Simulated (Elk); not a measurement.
# Electronic structure of magnetic SrCoO3

Wanted: the exchange-split electronic structure of SrCoO3.

Method: PBE; all-electron APW+lo, Dirac cores, scalar-relativistic bands, in Elk 11.2.3 (patched build).

### 1. Starting point

Symmetry: Pm-3m, No. 221, cubic system. The conventional cell has a = 3.829 Å, b = 3.829 Å, c = 3.829 Å, α = 90.00°, β = 90.00°, γ = 90.00°. Sr has 12 O at 2.71 Å nearest. Nearest to Co lie 6 O at 1.91 Å. Nearest to O lie 2 Co at 1.91 Å and 4 Sr at 2.71 Å. Farther neighbours and most contacts between anions are not listed.

### 2. The magnetic state

Bands and densities of states are read from a converged potential, so the magnetic state comes first.

This is the lowest of the starts that converged (ferro +).

The last three numbers of an atom's line are a seed field in its sphere. It points against the wanted moment and shrinks by the factor reducebf each loop.

File elk.in:

```
tasks
  0
  33
  73

xctype
  20

rgkmax
  7.0

nempty
  14

swidth
  0.005

reducebf
  0.6

epsengy
  1e-05

maxscl
  100

lmaxi
  3

spinpol
  .true.

sppath
  './'

avec
  7.23557235858 0.00000000000 0.00000000000
  0.00000000000 7.23557235858 0.00000000000
  0.00000000000 0.00000000000 7.23557235858

atoms
  3
  'Sr.in'
  1
  0.0000000000 0.0000000000 0.0000000000   0.000000 0.000000 0.000000
  'Co.in'
  1
  0.5000000000 0.5000000000 0.5000000000   0.000000 0.000000 -0.225000
  'O.in'
  3
  0.5000000000 0.5000000000 0.0000000000   0.000000 0.000000 0.000000
  0.0000000000 0.5000000000 0.5000000000   0.000000 0.000000 0.000000
  0.5000000000 0.0000000000 0.5000000000   0.000000 0.000000 0.000000

ngridk
  6 6 6

plot3d
  0 0 0
  1 0 0
  0 1 0
  0 0 1
  20 20 20
```

On the command line:

```bash
> OMP_NUM_THREADS=2 elk
```

Numbers of over 12 decimals in the logs are rounded to 6 here.

The log of the run:

```text
Warning(gndstate): core states of species 2 leak from the muffin-tin :   0.2819423021E-02

--- INFO.OUT ---
┌─────────────────────────┐
│ Elk code version 11.2.3 │
└─────────────────────────┘

All units are atomic (Hartree, Bohr, etc.)

┌─────────────────────────────────────────────────┐
│ Ground-state run starting from atomic densities │
└─────────────────────────────────────────────────┘

Lattice vectors :
   7.235572359       0.000000000       0.000000000
   0.000000000       7.235572359       0.000000000
   0.000000000       0.000000000       7.235572359

Species : 1 (Sr)
 parameters loaded from : Sr.in
 name : strontium
 nuclear charge    :   -38.00000000
 electronic charge :    38.00000000
 atomic mass :    159721.4892
 muffin-tin radius :    2.600000000
 number of radial points in muffin-tin :   1193
 inner part over the whole radius :   0.9909106339E-02
 number on inner part of muffin-tin    :    847
 approximate nuclear radius :   0.8067967193E-04
 number of mesh points to nuclear radius :    415
 atomic positions (lattice), magnetic fields (Cartesian) :
  1 :   0.00000000  0.00000000  0.00000000    0.00000000  0.00000000  0.00000000

Species : 2 (Co)
 parameters loaded from : Co.in
 name : cobalt
 nuclear charge    :   -27.00000000
 electronic charge :    27.00000000
 atomic mass :    107428.6517
 muffin-tin radius :    2.038734960
 number of radial points in muffin-tin :    993
 inner part over the whole radius :   0.9854652721E-02
 number on inner part of muffin-tin    :    697
 approximate nuclear radius :   0.7243775530E-04
 number of mesh points to nuclear radius :    337
 atomic positions (lattice), magnetic fields (Cartesian) :
  1 :   0.50000000  0.50000000  0.50000000    0.00000000  0.00000000 -0.22500000

Species : 3 (O)
 parameters loaded from : O.in
 name : oxygen
 nuclear charge    :   -8.000000000
 electronic charge :    8.000000000
 atomic mass :    29165.12205
 muffin-tin radius :    1.529051220
 number of radial points in muffin-tin :    593
 inner part over the whole radius :   0.9975401988E-02
 number on inner part of muffin-tin    :    406
 approximate nuclear radius :   0.5115538663E-04
 number of mesh points to nuclear radius :    175
 atomic positions (lattice), magnetic fields (Cartesian) :
  1 :   0.50000000  0.50000000  0.00000000    0.00000000  0.00000000  0.00000000
  2 :   0.00000000  0.50000000  0.50000000    0.00000000  0.00000000  0.00000000
  3 :   0.50000000  0.00000000  0.50000000    0.00000000  0.00000000  0.00000000

Total number of atoms per unit cell :    5
Total muffin-tin volume :    154.0412284
 ratio of muffin-tin to unit cell volume :   0.4066476813

Spin treatment :
 spin-polarised
 global magnetic field (Cartesian) :    0.000000000       0.000000000       0.000000000
 collinear magnetisation in z-direction

Number of Bravais lattice symmetries :   48
Number of crystal symmetries         :   48
Crystal has inversion symmetry
Real symmetric eigensolver will be used

k-point grid :      6     6     6
k-point offset :    0.000000000       0.000000000       0.000000000
k-point set is reduced with full crystal symmetry group
Total number of k-points :       20

Muffin-tin radius times maximum |G+k| :    7.000000000
 using average radius
Maximum |G+k| for APW functions       :    3.793672506
Maximum (1/2)|G+k|²                   :    7.195975543
Maximum |G| for potential and density :    12.00000000
Constant for pseudocharge density :    8
 order of it for each species :   15  15  15
 order of it for pair densities of each species (exact exchange by exxq0 0: 15) :   15  12   5
Radial integration step length :    1

G-vector grid sizes :     28    28    28
Number of G-vectors :    11067

Maximum angular momentum used for
 APW functions            :    8
 outer part of muffin-tin :    6
 inner part of muffin-tin :    3

Number of empty states         :     70
Total number of valence states :    184
Total number of core states    :     46

Third-order local-orbitals added for an l without core states : T
Total number of local-orbitals :     54

Exchange-correlation functional :     20     0     0
 Perdew-Burke-Ernzerhof, Phys. Rev. Lett. 77, 3865 (1996)
 gradient requirement :    1
 generalised gradient approximation (GGA)

Smearing type :    3
 Fermi-Dirac
Smearing width :   0.5000000000E-02
Effective electronic temperature (K) :    1578.875124

Mixing type :    3
 Broyden mixing, J. Phys. A: Math. Gen. 17, L317 (1984)

Kohn-Sham potential initialised from atomic data

┌──────────────────────────────┐
│ Self-consistent loop started │
└──────────────────────────────┘

┌─────────────────┐
│ Loop number : 1 │
└─────────────────┘

Energies :
 Fermi                       :     0.160040
 sum of occupied eigenvalues :     -2795.3632672124
 electron kinetic            :      4908.2953608315
 core electron kinetic       :      4682.9876646782
 Coulomb                     :     -9517.5126237639
 Coulomb potential           :     -7463.4924536998
 nuclear-nuclear             :     -674.88244630185
 electron-nuclear            :     -10237.846699098
 Hartree                     :      1395.2165216361
 Madelung                    :     -5785.7663969140
 xc potential                :     -239.98621899924
 xc effective B-field        :    -0.220666
 external B-field            :      0.000000
 exchange                    :     -186.40332727977
 correlation                 :     -3.969886
 electron entropic           :    -0.48260414427672E-02
 total energy                :     -4799.5953021474
 (external B-field energy excluded from total)

Density of states at Fermi energy :    55.85842686
 (states/Hartree/unit cell)

Estimated indirect band gap :   0.3308228796E-02
 from k-point 13 to k-point 7
Estimated direct band gap   :   0.1005535108E-01
 at k-point 13

Charges :
 core                        :    46.00000000
 valence                     :    43.00000000
 interstitial                :    6.913660022
 muffin-tins (core leakage)
  species : 1 (Sr)
   atom 1                    :    35.93094435     (  0.2921525679E-04)
  species : 2 (Co)
   atom 1                    :    23.93456839     (  0.3055366648E-02)
  species : 3 (O)
   atom 1                    :    7.406942411     ( -0.9652385558E-08)
   atom 2                    :    7.406942411     ( -0.9652385558E-08)
   atom 3                    :    7.406942411     ( -0.9652385558E-08)
 total in muffin-tins        :    82.08633998
 total calculated charge     :    88.99645518
 total charge                :    89.00000000
 error                       :   0.3544823892E-02

Moments :
 interstitial                :   0.1404818338
 muffin-tins
  species : 1 (Sr)
   atom 1                    :   0.4753185300E-02
  species : 2 (Co)
   atom 1                    :    3.171397249
  species : 3 (O)
   atom 1                    :   0.7154716991E-01
   atom 2                    :   0.7154716991E-01
   atom 3                    :   0.7154716991E-01
 total in muffin-tins        :    3.390791944
 total moment                :    3.531273778

[... earlier loops left out ...]

┌──────────────────┐
│ Loop number : 23 │
└──────────────────┘

Energies :
 Fermi                       :     0.245755
 sum of occupied eigenvalues :     -2784.8828820471
 electron kinetic            :      4914.7425223274
 core electron kinetic       :      4682.4732339357
 Coulomb                     :     -9523.3483026577
 Coulomb potential           :     -7452.0351104535
 nuclear-nuclear             :     -674.88244630185
 electron-nuclear            :     -10260.812646741
 Hartree                     :      1412.3467903852
 Madelung                    :     -5797.3307474309
 xc potential                :     -247.51813759272
 xc effective B-field        :    -0.72156622223539E-01
 external B-field            :      0.000000
 exchange                    :     -186.55582665773
 correlation                 :     -4.001683
 electron entropic           :    -0.84846290950923E-02
 total energy                :     -4799.1717750198
 (external B-field energy excluded from total)

Density of states at Fermi energy :    105.6448886
 (states/Hartree/unit cell)

Estimated indirect band gap :   0.8220453705E-03
 from k-point 11 to k-point 5
Estimated direct band gap   :   0.4584443693E-02
 at k-point 12

Charges :
 core                        :    46.00000000
 valence                     :    43.00000000
 interstitial                :    7.084073157
 muffin-tins (core leakage)
  species : 1 (Sr)
   atom 1                    :    36.02435636     (  0.2837266916E-04)
  species : 2 (Co)
   atom 1                    :    25.20624234     (  0.2819423021E-02)
  species : 3 (O)
   atom 1                    :    6.895109383     ( -0.3749227151E-08)
   atom 2                    :    6.895109383     ( -0.3749227151E-08)
   atom 3                    :    6.895109383     ( -0.3749227151E-08)
 total in muffin-tins        :    81.91592684
 total calculated charge     :    88.99684963
 total charge                :    89.00000000
 error                       :   0.3150372078E-02

Moments :
 interstitial                :   0.1204344795
 muffin-tins
  species : 1 (Sr)
   atom 1                    :   0.1241554598E-01
  species : 2 (Co)
   atom 1                    :    1.762094338
  species : 3 (O)
   atom 1                    :   0.1531937043
   atom 2                    :   0.1531937043
   atom 3                    :   0.1531937043
 total in muffin-tins        :    2.234090997
 total moment                :    2.354525476

┌──────────────────────────────┐
│ Self-consistent loop stopped │
└──────────────────────────────┘

Warning : core states of species 2 leak from the muffin-tin :   0.2819423021E-02

Wrote STATE.OUT
```

Wall time 4.3 min (2 threads of Arm Neoverse V2, shared host); peak memory 0.25 GiB; 8.6 min of CPU time.

Spin moment in the muffin-tin sphere by atom:

```
atom  spin moment in the muffin-tin sphere (μB)
 Sr1                                       0.01
 Co2                                       1.76
  O3                                       0.15
  O4                                       0.15
  O5                                       0.15
```

This step gave:

* density of states at the Fermi level: 3.882 states/eV/cell
* moment between the spheres: 0.1204 μB
* magnetization: 2.355 μB
* final state: ferromagnetic

### 3. Levels along a path and on the mesh

The potential is kept. Point names follow a standard table for this cell's lattice and can differ from other conventions. The density of states is interpolated from the levels on the mesh (so its value at the Fermi level can differ from the smeared one of the ground-state run), and the bands are solved anew along a path of special points.

elk.in, as its differences from that of step 2:

```diff
@@ -1,5 +1,5 @@
 tasks
-  0
-  33
-  73
+  10
+  20
+  15
 
@@ -47,3 +47,3 @@
   1
-  0.5000000000 0.5000000000 0.5000000000   0.000000 0.000000 -0.225000
+  0.5000000000 0.5000000000 0.5000000000   0.000000 0.000000 -0.000225
   'O.in'
@@ -57,7 +57,14 @@
 
-plot3d
-  0 0 0
-  1 0 0
-  0 1 0
-  0 0 1
-  20 20 20
+wplot
+  300 60 1
+  -0.35000 0.25000
+
+plot1d
+  7 84
+  0.00000000 0.00000000 0.00000000
+  0.00000000 0.50000000 0.00000000
+  0.50000000 0.50000000 0.00000000
+  0.00000000 0.00000000 0.00000000
+  0.50000000 0.50000000 0.50000000
+  0.00000000 0.50000000 0.00000000
+  0.50000000 0.50000000 0.50000000
```

On the command line:

```bash
> OMP_NUM_THREADS=2 elk
```

The log of the run:

```text
┌─────────────────────────────────┐
│ Elk code version 11.2.3 started │
└─────────────────────────────────┘

Info(readinput): the functional depends on the density's gradient
 muffin-tin radial points multiplied by    2.00000
 (not where nrmtscf is given)

┌───────────────────┐
│ Current task : 10 │
└───────────────────┘
Info(checkmt): changed muffin-tin radius of species 2 (Co) from   2.4000 to   2.0387
Info(checkmt): changed muffin-tin radius of species 3 (O) from   1.8000 to   1.5291

Info(writedos):
 Total density of states written to TDOS.OUT

 Partial density of states written to PDOS_Sss_Aaaaa.OUT
 for all species and atoms

 Spin-quantisation axis :    0.000000000       0.000000000       1.000000000

 Eigenvalues of a random matrix symmetrised with the site
 symmetries in the Yₗₘ basis written to ELMIREP.OUT for all
 species and atoms. Degenerate eigenvalues correspond to
 irreducible representations of each site symmetry group

 Interstitial density of states written to IDOS.OUT

 Fermi energy is at zero in plots

 DOS units are states/Hartree/unit cell

┌───────────────────┐
│ Current task : 20 │
└───────────────────┘

Info(bandstr):
 Band structure plot written to BAND.OUT

 Fermi energy is at zero in plot

 Vertex location lines written to BANDLINES.OUT

┌───────────────────┐
│ Current task : 15 │
└───────────────────┘

Info(writelsj):
 muffin-tin L, S and J expectation values written to LSJ.OUT

┌──────────────────┐
│ Elk code stopped │
└──────────────────┘
```

It took 2 min on 2 threads; peak memory 0.43 GiB.

The electronic bands at the labelled points (eV, zero at the Fermi level; # counts the bands kept):

```
          point  up #10  up #12  up #13  up #14  down #10  down #11  down #13  down #14
              Γ   -1.81   -1.08   -1.08   -1.08     -0.81     -0.81     -0.31     -0.31
0.45 of the way   -1.61   -0.99   -0.99   -0.30     -1.17     -0.31     -0.15      0.95
              X   -1.59   -0.76   -0.76    0.42     -1.31     -0.30      0.43      1.74
0.45 of the way   -1.32   -0.90   -0.86    1.44     -0.29      0.30      0.36      2.60
              M   -1.04   -1.02   -0.71    2.60      0.26      0.28      0.54      3.71
        halfway   -1.45   -1.13   -1.04    0.89     -0.17     -0.15      0.33      2.01
              Γ   -1.81   -1.08   -1.08   -1.08     -0.81     -0.81     -0.31     -0.31
        halfway   -1.38   -1.25    0.84    0.84     -0.19     -0.03      1.98      1.98
              R   -0.63   -0.63    2.61    2.61      0.54      0.54      3.72      3.72
        halfway   -1.35   -0.77    0.76    1.81      0.00      0.26      1.92      2.95
              X   -1.59   -0.76   -0.76    0.42     -1.31     -0.30      0.43      1.74
0.53 of the way   -1.30   -0.76    0.94    1.90      0.07      0.27      2.10      3.04
              R   -0.63   -0.63    2.61    2.61      0.54      0.54      3.72      3.72
```

The density of states has structure finer than the step of the table below, so its rows give means over 0.5 eV, whole bins alone (the curve runs from -9.52 to 6.75 eV). Peaks (eV: height): up -4.57: 4.04, -2.18: 3.71, -1.09: 5.91; down -4.41: 3.57, -1.58: 3.74, 0.22: 6.10; Sr1 p up -4.90: 0.0543, -2.18: 0.0538, -1.14: 0.0384; Sr1 p down -4.41: 0.0527, -4.08: 0.0395, -1.58: 0.0415, 0.33: 0.024; Co2 d up -5.88: 0.807, -4.57: 1.35, -2.12: 0.822, -1.09: 2.18.

Table of density of states by energy, zero at the Fermi level; means over each step; 7 of 8 lines; values in states/eV/cell:

```
energy (eV)      up     down  Sr1 p up  Sr1 p down  Co2 d up  Co2 d down  O3 p up
       -7.5       0        0         0           0         0           0        0
       -7.0  0.0479  0.00624         0           0   0.00257      5.3e-5  0.00736
       -6.5   0.957    0.227    4.3e-4      5.1e-5     0.204      0.0101    0.134
       -6.0    1.46    0.892   0.00250      3.1e-4     0.559       0.113    0.182
       -5.5    1.50    0.690   0.00834     0.00153     0.520       0.125    0.182
       -5.0    2.62     1.88    0.0382     0.00778     0.800       0.585    0.328
       -4.5    3.01     2.81    0.0375      0.0294      1.14       0.438    0.324
       -4.0    1.30     1.69   0.00718      0.0350     0.666       0.364    0.111
       -3.5    1.06     1.69   0.00121      0.0278     0.656       0.476   0.0700
       -3.0   0.120     1.10    5.3e-4      0.0104    0.0406       0.319   0.0146
       -2.5    1.23    0.796    0.0132     0.00555     0.204       0.161    0.209
       -2.0    2.84     1.23    0.0323      0.0127     0.596       0.209    0.472
       -1.5    3.57     2.91    0.0175      0.0283      1.09       0.365    0.549
       -1.0    4.55     1.43    0.0265     0.00503      1.48       0.105    0.716
       -0.5   0.884     1.92   0.00314     0.00403     0.245       0.611    0.156
        0.0   0.551     3.38    7.8e-4      0.0100     0.231        2.19   0.0755
        0.5   0.478     2.23    3.3e-4     0.00952     0.225        1.47   0.0583
        1.0   0.530    0.637    1.7e-4      2.9e-4     0.251       0.423   0.0669
        1.5   0.521    0.480    9.3e-5      1.4e-4     0.245       0.301   0.0703
        2.0   0.560    0.551         0      1.0e-4     0.261       0.334   0.0780
        2.5   0.200    0.527         0      3.4e-5    0.0936       0.308   0.0311
        3.0       0    0.598         0           0         0       0.340        0
        3.5       0    0.323         0           0         0       0.181        0
        4.0       0  0.00199         0           0         0     0.00111        0
        4.5       0        0         0           0         0           0        0
```

### 4. Summary of results

* state: ferromagnetic
* largest moment: 1.76 μB

Right at the Fermi level (the table gives means over its steps) the density of states is 0.58 states/eV a cell for spin up and 2.8 for spin down. Within the window shown, the centres of the Co2 d states of the two spins lie 1.9 eV apart, a rough measure of the splitting of the spins. The state is the lowest of the starts that converged; no opposed start was among them. These are Kohn–Sham levels without spin–orbit coupling. With a GGA and lmaxo under 10 this build's totals carry angular errors that reach some ten meV an atom in oxides, so smaller differences are in doubt.

[Logs and program files are shortened in this print: banners, set-up blocks, solver, clock and traceback lines can be left out without a mark of their own.]

[Logs are printed without paths, hosts, clocks, repeated set-up lines and the standing remarks that a program may print on its own settings, such as how far it seeks lower states.]

[Hosts, paths, dates, database ids (printed as entryN), source tags and the programs' standing remarks are cut or masked in the printed files.]

[Where a cell is said to come from a database of computed structures, the database is the Materials Project.]
